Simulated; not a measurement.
# Monolayer YCl: surface electronic structure, part 3 of 3

How far below the vacuum do the levels of monolayer YCl lie, and where along the normal do they sit?

DFT, PBEsol, plane-wave PAW, default files, scalar-relativistic (the session's first sound run).

So far, work function, upper face (eV): step 2 (relaxation) 4.63; step 3 (bands by layer) 4.61.

**4. With r²SCAN**

This step: DFT, r2SCAN, plane-wave PAW, default files, scalar-relativistic.

The run is repeated with r²SCAN on the same cell, to see how much the levels hang on the functional.

The input, input.yaml:

```yaml
crystal:
  lattice:
    - [3.7523000002, 0.0, 0.0]
    - [-1.8761500001, 3.2495871228, 0.0]
    - [0.0, 0.0, 21.149085]
  atoms:
    - { symbol: Cl, position: [0.3333333333, 0.6666666667, 0.6456423822] }
    - { symbol: "Y", position: [0.0, 0.0, 0.5655617471] }
    - { symbol: "Y", position: [0.6666666667, 0.3333333333, 0.4344382529] }
    - { symbol: Cl, position: [0.3333333333, 0.6666666667, 0.3543576178] }
kpoints:
  mp_grid: { grid: [12, 12, 1] }
scf:
  occupations: { method: fermi_dirac, width: 0.02 }
  n_extra_bands: 8
hamiltonian:
  xc: r2scan
  pseudopotentials: { kind: paw }
output:
  forces: true
  write_potential: true
  volumetric_format: []
  eigenstates:
    kpoints:
      - [0.33333333, 0.33333333, 0.0]
      - [0.31666667, 0.31666667, 0.0]
      - [0.3, 0.3, 0.0]
      - [0.28333333, 0.28333333, 0.0]
      - [0.26666667, 0.26666667, 0.0]
      - [0.25, 0.25, 0.0]
      # [... 40 more points ...]
      - [0.36666667, 0.26666667, 0.0]
      - [0.35, 0.3, 0.0]
    e_range: [-8.0, 6.0]
    unfold:
      supercell_matrix: [[1, 0, 0], [0, 1, 0], [0, 0, 1]]
      layers: { axis: 3, edges: [0.165492, 0.427313, 0.572687, 0.57316, 0.834508] }
```

Command:

```bash
dft run input.yaml --threads 2 --pin off --max-ram 4096MiB --backend cpu --events-out ev --progress --plain --runs-dir out
```

Numbers of over 12 decimals in the logs are rounded to 6 here.

The program printed:

```text
[...]
Crystal: 4 atoms, lattice volume = 257.880 Å³
Basis set: ecut = 500 eV, 6533 PW (Γ), exchange–correlation on 120×120×640 points (64 copies of the dense FFT grid, shifted against one another)
Bands: 26, of which v1, the nominal top of the filled ones, is band 18 counted from 1 (17 counted from 0)
Symmetry: 12 space group operations
[...]
k-points: 19 of 144
[...]
SCF iter   1: F=—  HF=-9893.171431 eV  |F-HF|=—  |Δ(HF+E_count)|=         —  Δρ=3.44e-3  dr2=5.57e-2  dr2_τ=1.76e-2  ethr=1.77e-3  ⟨swp⟩=7.6  Hψ=2526  notcnv=0  defer=1
[...]
SCF iter  11: F=-9893.237921 eV  HF=-9893.237921 eV  |F-HF|=1.05e-7  |Δ(HF+E_count)|=   6.50e-7  Δρ=3.36e-6  dr2=1.38e-8  dr2_τ=5.80e-10  ethr=2.78e-10  ⟨swp⟩=17.4  Hψ=3764  notcnv=0
SCF 1 converged in 11 iterations: F = -9893.237921 eV  dr2 = 1.38e-8
[...]
WARN: The output density's exchange-correlation potential varies sharply where the density is thin. Do not read a vacuum level from v_tot or v_xc, or from such a field of the output density. On a cell that repeats whose density bears no net charge and no dipole along the vacuum's axis use v_es (v_loc + v_h of the components); under efield.dipole_correction with no amplitude use v_es + v_field, which holds any externa [...]
SCF converged after 11 iterations
Free energy (F): -9893.237921 eV
[...]
Internal energy: -9893.213742 eV  (E = F + TS)
E sigma→0 (E₀):  -9893.225831 eV
Entropy (-TS):   -0.024180 eV (-6.045 meV/atom)
Fermi energy:    0.689642 eV
[...]
--- Forces (eV/Å), atoms counted from 1 ---
  atom   1  Cl    -0.00000000    -0.00000000     0.21660187
  atom   2  Y      0.00000000    -0.00000000     0.11090212
  atom   3  Y      0.00000000     0.00000000    -0.11090212
  atom   4  Cl    -0.00000000     0.00000000    -0.21660187
  max |Σ_I F_I| component: 1.85e-17 eV/Å
--- Band table (eV; the first three rows and the last of 19) ---
  k-point 0: bands = [... 14 lower, -3.9099, -3.9099, -1.3869, 0.6185, 2.6443, 2.6443, 2.8940, 3.2432, ... 4 higher]
  k-point 1: bands = [... 14 lower, -3.9542, -3.9288, -1.2982, 0.6430, 2.3955, 2.6839, 2.9435, 3.2219, ... 4 higher]
  k-point 2: bands = [... 14 lower, -4.0067, -3.9816, -1.0989, 0.6735, 1.8936, 2.8161, 2.8986, 3.3193, ... 4 higher]
  k-point 18: bands = [... 14 lower, -4.4714, -4.4484, 0.2911, 0.6467, 0.6467, 3.4348, 3.4348, 3.9727, ... 4 higher]
```

Run time: 20 s. Hardware: 2 threads of Arm Neoverse V2, shared host; peak memory 1.1 GiB.

Numbers from this step:

| Item | Value |
| --- | --- |
| free energy | -9893.2379 eV |
| energy at zero smearing | -9893.2258 eV |
| smearing term TS | 0.02418 eV |
| Fermi energy | 0.6896 eV |
| work function, upper face | 4.573 eV |
| work function, lower face | 4.573 eV |

A(k,E), total over k along the path and E. Zero: Fermi level.

Ten even steps from '0' (0.06 eV⁻¹) to '9' (5.15 eV⁻¹), each cell a mean:
```
322222234445654445641000000233
554432335665455665311122211235
223567777677777654322111111332
000000112356665322321100012100
000000001210001220001222210000
000000121000000012200000000000
222333211111011111233211111222
654322211122222111222345555556
112210000000000000001222222111
000012210000000001122000000000
000000012221111222100000000000
000000000011111000000000000000
000000000000000000000000000000
000000000000000000000000000000
000000000000000000000000000000
000000112346664322111111000000
444456667876567876566677776444
999878997432223479976555556899
655554212334443322245544445556
000000000000000000000122211000
000000000000000000000000000000
000000000000000000000000000000
```
Columns: k along the path (Å⁻¹) from 0 to 2.64; rows upwards: E (eV) from -7.7 to 3.61.

Peaks of A(k,E) at the labelled points: for each region the eleven nearest the zero at most, each over 6 % of that point's highest, and the highest may be left out; weight and spread sum the levels within three half widths or 0.3 eV, so near peaks share levels. Peaks of the spectral function, the first 40 of 62 rows:

| point | weight on | E (eV) | A (1/eV) | weight near the peak | rms spread of levels (eV) |
| --- | --- | --- | --- | --- | --- |
| K | total | -5.8 | 5.451 | 4 | 0.14 |
| K | total | -5.54 | 5.786 | 6 | 0.27 |
| K | total | -5.16 | 5.025 | 4 | 0.19 |
| K | total | -0.38 | 2.824 | 3 | 0.168 |
| K | total | -0.04 | 4.595 | 3 | 0.168 |
| K | total | 2.74 | 4.5 | 2 | 0 |
| K | total | 3.28 | 2.7 | 1 | 0 |
| K | top | -5.8 | 2.633 | 1.944 | 0.14 |
| K | top | -5.54 | 2.811 | 2.884 | 0.269 |
| K | top | -5.16 | 2.372 | 1.918 | 0.19 |
| K | top | -0.38 | 0.308 | 0.346 | 0.162 |
| K | top | -0.04 | 0.563 | 0.346 | 0.162 |
| K | top | 2.74 | 1.177 | 0.529 | 0 |
| K | top | 3.28 | 0.562 | 0.196 | 0 |
| K | middle | -5.16 | 0.275 | 0.161 | 0.168 |
| K | middle | -0.38 | 2.201 | 2.297 | 0.169 |
| K | middle | -0.04 | 3.45 | 2.297 | 0.169 |
| K | middle | 2.74 | 2.128 | 0.933 | 0 |
| K | middle | 3.28 | 1.56 | 0.601 | 0 |
| Γ | total | -5.88 | 2.984 | 2 | 0.11 |
| Γ | total | -5.72 | 3.022 | 2 | 0.11 |
| Γ | total | -4.62 | 8.494 | 4 | 0.013 |
| Γ | total | -2.08 | 2.187 | 1 | 0 |
| Γ | total | -0.08 | 2.197 | 1 | 0 |
| Γ | total | 1.96 | 5.173 | 3 | 0.118 |
| Γ | total | 2.54 | 5.081 | 3 | 0.165 |
| Γ | total | 3.22 | 4.975 | 3 | 0.14 |
| Γ | top | -5.7 | 1.344 | 0.869 | 0.109 |
| Γ | top | -4.62 | 4.111 | 1.94 | 0.013 |
| Γ | top | -2.08 | 0.305 | 0.133 | 0 |
| Γ | top | -0.08 | 0.432 | 0.195 | 0 |
| Γ | top | 1.98 | 1.013 | 0.62 | 0.122 |
| Γ | top | 2.18 | 0.905 | 0.999 | 0.261 |
| Γ | top | 2.54 | 1.012 | 0.627 | 0.171 |
| Γ | top | 3.24 | 1.4 | 0.982 | 0.148 |
| Γ | top | 3.5 | 1.219 | 0.982 | 0.148 |
| Γ | middle | -5.9 | 0.433 | 0.258 | 0.103 |
| Γ | middle | -4.62 | 0.267 | 0.118 | 0.012 |
| Γ | middle | -2.08 | 1.574 | 0.733 | 0 |
| Γ | middle | -0.08 | 1.322 | 0.606 | 0 |

From the Fermi level. Planar mean, electrostatic potential against z:

z (Å), planar mean, electrostatic potential (eV) and a bar from the least value:
```
      0.0        4.6 ##############################
      0.5        4.6 ##############################
      1.0        4.6 ##############################
      1.5        4.6 ##############################
      2.0        4.6 ##############################
      2.5        4.6 ##############################
      3.0        4.6 ##############################
      3.5        4.6 ##############################
      4.0        4.6 ##############################
      4.5        4.6 ##############################
      5.0        4.6 ##############################
      5.5        4.5 ##############################
      6.0        4.3 ##############################
      6.5        3.3 ############################
      7.0       -2.0 ##################
      7.5       -6.4 ###########
      8.0       -4.9 #############
      8.5       -6.3 ###########
      9.0      -12.0 #
      9.5      -10.5 ###
     10.0       -2.8 #################
     10.5        1.1 ########################
     11.0       -0.8 ####################
     11.5       -8.5 #######
     12.0      -12.4 
     12.5       -8.3 #######
     13.0       -4.2 ##############
     13.5       -6.5 ##########
     14.0       -3.9 ###############
     14.5        2.3 ##########################
     15.0        4.2 #############################
     15.5        4.5 ##############################
     16.0        4.6 ##############################
     16.5        4.6 ##############################
     17.0        4.6 ##############################
     17.5        4.6 ##############################
     18.0        4.6 ##############################
     18.5        4.6 ##############################
     19.0        4.6 ##############################
     19.5        4.6 ##############################
     20.0        4.6 ##############################
     20.5        4.6 ##############################
     21.0        4.6 ##############################
```

Levels are drawn here with a half width of 0.15 eV, so heights of A(k,E) don't compare between steps with other widths.

Side by side:

| quantity | this run | base run | difference |
| --- | --- | --- | --- |
| work function, upper face (eV) | 4.5726 | 4.6121 | -0.0395 |
| work function, lower face (eV) | 4.5726 | 4.6121 | -0.0395 |

The two runs differ clearly in the work function, upper face: 4.57 eV against 4.61 eV.

**5. Summary of results**

| Item | Value |
| --- | --- |
| work function | 4.61 eV |
| Y 4d centre of the filled part above −10 eV, from the plotted curve, layer 3 | -1.92 eV |

**Reading.** The Fermi level of monolayer YCl lies 4.61 eV below the vacuum. At 21.2 eV the valence spectrum has its highest listed peaks within 10.8 eV at 0.1 eV (Y 4d) and 4.8 eV (Cl 3p). At 1486.7 eV the valence spectrum has its highest listed peaks within 13 eV at 0.1 eV (Y 4d) and 4.8 eV (Cl 3p), and the deeper Y 4p line at 22.7 eV is higher still (without the spin–orbit splitting that a measurement shows). The shell named is the one with most of the intensity, cross sections included, not always the one with most states there. With r²SCAN, the work function moves from 4.61 to 4.57 eV. The in-plane lattice is the parent's, not this functional's own. Small or evenly spaced maxima in the DOS and spectra can be ripples of the k-mesh.

[Logs are printed without paths, hosts, clocks, repeated set-up lines and the standing remarks that a program may print on its own settings, such as how far it seeks lower states.]

[Hosts, paths, dates, database ids (printed as entryN), source tags and the programs' standing remarks are cut or masked in the printed files.]

[Maps of the electrostatic potential energy from the program leave out the sawtooth potential of an applied field or a dipole correction, so their vacuum need not be flat; work functions include it.]
